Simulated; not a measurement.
# Effective band structure of InAu3, part 3 of 3

How much of the parent's band structure survives the superstructure in InAu3? Spin–orbit coupling is left out of the bands unless a step names it.

DFT, LDA, plane-wave PAW, default files, scalar-relativistic (the session's first sound run).

So far. Step 2 (Unfolding onto the small cell): At this lattice the functional leaves a pressure of -4.6 GPa, which narrows the bands against the functional's own equilibrium. At the Fermi level the DOS is 2.70 states/eV a cell, and on the broadened curves In 5p holds 30 % of the total there.

**4. Other settings**

This step: DFT, LDA, plane-wave PAW, default files, scalar-relativistic; changed: scf.lower_state_search = "off", scf.occupations.method = "cold", scf.occupations.width = 0.005, scf.mixing.preconditioner = "ldos".

Some settings are changed to see whether the read-outs move.

input.yaml reads:

```yaml
crystal:
  lattice:
    - [4.746, 0.0, 0.0]
    - [0.0, 5.864, 0.0]
    - [0.0, 0.0, 5.168]
  atoms:
    - { symbol: Au, position: [0.5, 0.25, 0.833] }
    - { symbol: Au, position: [0.5, 0.75, 0.833] }
    - { symbol: Au, position: [0.0, 0.75, 0.167] }
    - { symbol: Au, position: [0.0, 0.25, 0.167] }
    - { symbol: Au, position: [0.0, 0.5, 0.67] }
    - { symbol: Au, position: [0.5, 0.0, 0.33] }
    - { symbol: In, position: [0.5, 0.5, 0.33] }
    - { symbol: In, position: [0.0, 0.0, 0.67] }
kpoints:
  mp_grid: { grid: [8, 6, 8] }
scf:
  occupations: { method: cold, width: 0.005 }
  n_extra_bands: 11
  lower_state_search: "off"
  mixing: { preconditioner: ldos }
hamiltonian:
  xc: lda
  pseudopotentials: { kind: paw }
output:
  forces: true
  stress: true
  eigenstates:
    kpoints:
      - [0.0, 0.0, 0.0]
      - [0.0, 0.248353, 0.126368]
      - [0.0, 0.496706, 0.252736]
      - [0.0, -0.254941, 0.379104]
      - [0.0, -0.006588, -0.494528]
      - [0.0, -0.172157, -0.2417925]
      # [... 10 more points ...]
      - [0.5, -0.172157, -0.2417925]
      - [0.5, -0.337726, 0.010943]
    e_range: [-9.0, 4.0]
    unfold: { supercell_matrix: [[0, 0, 1], [2, 0, 0], [1, 2, 0]] }
```

On the command line:

```sh
> dft run input.yaml --threads 4 --pin off --max-ram 10240MiB --backend cpu --events-out ev --progress --plain --runs-dir out
```

Numbers of over 12 decimals in the logs are rounded to 6 here.

Log:

```text
[...]
Crystal: 8 atoms, lattice volume = 143.828 Å³
Basis set: ecut = 420 eV, 2801 PW (Γ)
Bands: 81, of which v1, the nominal top of the filled ones, is band 70 counted from 1 (69 counted from 0)
Symmetry: 8 space group operations
[...]
k-points: 100 of 384
[...]
SCF iter   1: F=—  HF=-88105.120301 eV  |F-HF|=—  |Δ(HF+E_count)|=         —  Δρ=8.55e-3  dr2=6.10e-2  ethr=1.77e-3  ⟨swp⟩=6.0  Hψ=27675  notcnv=0  defer=8
[...]
SCF iter   8: F=-88105.103835 eV  HF=-88105.103835 eV  |F-HF|=2.17e-8  |Δ(HF+E_count)|=   1.26e-7  S|Δr|=    0.00e0  Δρ=4.86e-6  dr2=4.26e-8  ethr=7.14e-11  ⟨swp⟩=9.1  Hψ=33411  notcnv=0
SCF 1 converged in 8 iterations: F = -88105.103835 eV  dr2 = 4.26e-8
[...]
SCF converged after 8 iterations
Stability not checked: this state was not tested for a lower state beside it, because cold or Methfessel-Paxton smearing, or corrected tetrahedra, fill the levels in a way that the test cannot read (fill_not_monotonic; see scf.lower_state_search)
Free energy (F): -88105.103835 eV
[...]
Internal energy: -88105.103798 eV  (E = F + TS)
E sigma→0 (E₀):  -88105.103823 eV
Entropy (-TS):   -0.000037 eV (-0.005 meV/atom)
Fermi energy:    18.465222 eV
Step filling:    the computed levels leave a gap of 0.0022 eV = 0.4 smearing widths at the electron count; against every level under it full and every level over it empty, smearing changes F+E_penalty+E_count by -0.012 meV and its σ→0 estimate by -1.23e-5 meV
[...]
--- Forces (eV/Å), atoms counted from 1 ---
  atom   1  Au     0.00000000    -0.08046265    -0.01970493
  atom   2  Au     0.00000000     0.08046265    -0.01970493
  atom   3  Au     0.00000000    -0.08046265     0.01970493
  atom   4  Au     0.00000000     0.08046265     0.01970493
  atom   5  Au     0.00000000     0.00000000    -0.07737038
  atom   6  Au     0.00000000     0.00000000     0.07737038
  atom   7  In     0.00000000     0.00000000     0.04061397
  atom   8  In     0.00000000     0.00000000    -0.04061397
  max |Σ_I F_I| component: 1.73e-18 eV/Å
--- Stress (GPa, compression-positive) ---
       -5.172929       0.000000       0.000000
        0.000000      -4.192711       0.000000
        0.000000       0.000000      -4.499144
  P = ⅓ Tr σ = -4.6216 GPa (-46.216 kbar)
--- Band table (eV; the first three rows and the last of 100) ---
  k-point 0: bands = [... 66 lower, 16.2907, 16.8602, 17.3193, 17.9388, 19.5899, 20.0638, 20.9526, 21.7651, ... 7 higher]
  k-point 1: bands = [... 66 lower, 16.1668, 16.7730, 17.3130, 19.0324, 19.5594, 19.8786, 20.3311, 21.7035, ... 7 higher]
  k-point 2: bands = [... 66 lower, 15.9855, 17.3114, 17.6722, 19.1692, 19.4346, 19.5325, 20.7261, 21.0663, ... 7 higher]
  k-point 99: bands = [... 66 lower, 15.8369, 15.8369, 16.1183, 16.1183, 16.3389, 16.3389, 24.3141, 24.3141, ... 7 higher]
```

It took 15 s on 4 threads of Intel Xeon Platinum 8488C (Sapphire Rapids), shared host; peak memory 1.2 GiB.

Numbers from this step:

```yaml
free_energy: -88105.1038 eV
fermi_energy: 18.47 eV
pressure: -4.622 GPa
```

A(k,E), total over k along the path and E. Zero: Fermi level.

Ten even steps from '_' (0.01 eV⁻¹) to '@' (3.52 eV⁻¹), each cell a mean:
```
______--______::--______________....@@
____....____....::______________++**==
....==..____::__......__________::..::
::::::______..__..::::____________..__
____________++____________________**__
________::--..____::______________..__
__--____::--..____::____________::____
________::______________________**____
..______..____::____..________....____
==____..::..__::____==____..__++....__
--..::++--==------::--::..::++**++----
**++====::==++======********==++++==::
++======--------==**++%%##****++++==--
++##**====----==++**++========++--==++
++##**####**==++++**++**##****::..==**
----++--::--====**----++++**++====++++
----====--++####++----::--::----==++%%
::....--++==--::..::::..__....====--::
__............--__..__..____::..__..__
______::..__________________==..______
..__________________....__..::....____
________________--______--**__________
```
Columns: k along the path (Å⁻¹) from 0 to 5.96 (not evenly spaced); rows upwards: E (eV) from -8.7 to 2.68.

Peaks of A(k,E) at the labelled points: for each region the eleven nearest the zero at most, each over 6 % of that point's highest, and the highest may be left out; weight and spread sum the levels within three half widths or 0.3 eV, so near peaks share levels. Peaks of the spectral function, the first 40 of 58 rows:

```csv
point,weight on,E (eV),A (1/eV),weight near the peak,rms spread of levels (eV)
Γ,total,-7.76,0.912,0.407,0
Γ,total,-6.68,0.676,0.424,0.197
Γ,total,-6.06,1.11,0.773,0.196
Γ,total,-5.58,1.544,1.162,0.228
Γ,total,-5.2,1.507,1.688,0.324
Γ,total,-4.58,2.638,2.08,0.188
Γ,total,-3.68,2.389,2.292,0.22
Γ,total,-3.34,2.869,2.195,0.22
Γ,total,-2.58,1.3,1.536,0.272
Γ,total,-2.18,2.288,1.314,0.18
Γ,total,1.12,1.88,0.877,0
M,total,-5.62,1.103,0.814,0.221
M,total,-4.9,2.885,2.358,0.18
M,total,-4.68,2.955,2.793,0.235
M,total,-3.52,1.722,0.928,0.121
M,total,-2.76,1.494,1.233,0.171
M,total,-2.58,1.59,1.233,0.171
M,total,-1.5,1.153,0.433,0
M,total,-1.04,1.43,0.954,0.138
M,total,-0.8,1.353,0.954,0.138
M,total,-0.08,1.109,0.473,0
M,total,0.9,0.18,0.084,0.128
K,total,-4.8,1.941,1.741,0.259
K,total,-4.56,1.744,1.369,0.183
K,total,-3.92,1.212,0.835,0.224
K,total,-3.44,2.068,1.496,0.266
K,total,-2.98,2.313,1.711,0.222
K,total,-1.04,0.406,0.138,0
K,total,-0.5,0.546,0.213,0.082
K,total,0.3,2.195,1.59,0.126
K,total,0.52,2.26,1.59,0.126
K,total,1.16,0.562,0.189,0.19
K,total,1.64,1.918,0.896,0.034
A,total,-6.92,0.481,0.171,0
A,total,-6.42,0.372,0.073,0
A,total,-5.62,2.307,1.292,0.183
A,total,-5.02,4.87,2.376,0.1
A,total,-4.12,2.04,0.911,0.099
A,total,-3.6,4.325,2.66,0.161
A,total,-2.58,0.731,0.247,0
```

Levels are drawn here with a half width of 0.15 eV, so heights of A(k,E) don't compare between steps with other widths.

The free energy moves by 1.2 meV an atom against the base run.

**5. What came out**

```yaml
least_gap_of_the_main_run_on_its_meshes_and_path: under 0.05 eV or none
weight_of_the_stored_levels_near_the_edges_6_ev_each_way_at_most_held_by_levels_of_under_half_a_state: 60 %, in 22.2 levels a point
strongest_listed_peak_within_13_ev_of_the_zero_at_1486p7_ev: 3.4 eV binding, mostly Au 5d
strongest_listed_peak_within_13_ev_of_the_zero_at_21p2_ev: 3.4 eV binding, mostly Au 5d
au_5d_centre_of_the_filled_part: -4.43 eV (9.7 states an atom)
```

In InAu3, 20 % of the unfolded weight of the stored levels near the edges (6 eV each way at most) lies in levels of weight 0.8 or more, which follow one band of the small cell, and 60 % in levels under 0.5 (counting the strongest levels, 40 or so a point); close or degenerate levels can share a band's weight without a visible splitting, and the cell has no clear gap on its mesh. At 21.2 eV the valence spectrum has its highest listed peaks within 10.8 eV at 3.4 eV (Au 5d), 4.4 eV (Au 5d) and 5.5 eV (Au 5d). At 1486.7 eV the valence spectrum has its highest listed peaks within 13 eV at 3.4 eV (Au 5d), 4.4 eV (Au 5d) and 5.5 eV (Au 5d), and the deeper In 4d line at 14.7 eV is higher still (without the spin–orbit splitting that a measurement shows). The shell named is the one with most of the intensity, cross sections included, not always the one with most states there. Semilocal functionals put filled localised shells such as In 4d too near the top of the filled states. Spin–orbit coupling is left out, which matters for the heavy atoms here. The small cell is a construct: the lattice that results if the sites told apart by the superstructure are taken as alike. No such crystal need exist. Point labels of the unfolded spectra are those of the small cell's ideal zone; band tables of other cells use their own zones, and a strained cell shifts the points a little. In an ordered cell, fractional weights come from the new period, which folds the small cell's bands onto each other and mixes them.

[Logs are printed without paths, hosts, clocks, repeated set-up lines and the standing remarks that a program may print on its own settings, such as how far it seeks lower states.]

[Hosts, paths, dates, database ids (printed as entryN), source tags and the programs' standing remarks are cut or masked in the printed files.]

[Maps of the electrostatic potential energy from the program leave out the sawtooth potential of an applied field or a dipole correction, so their vacuum need not be flat; work functions include it.]
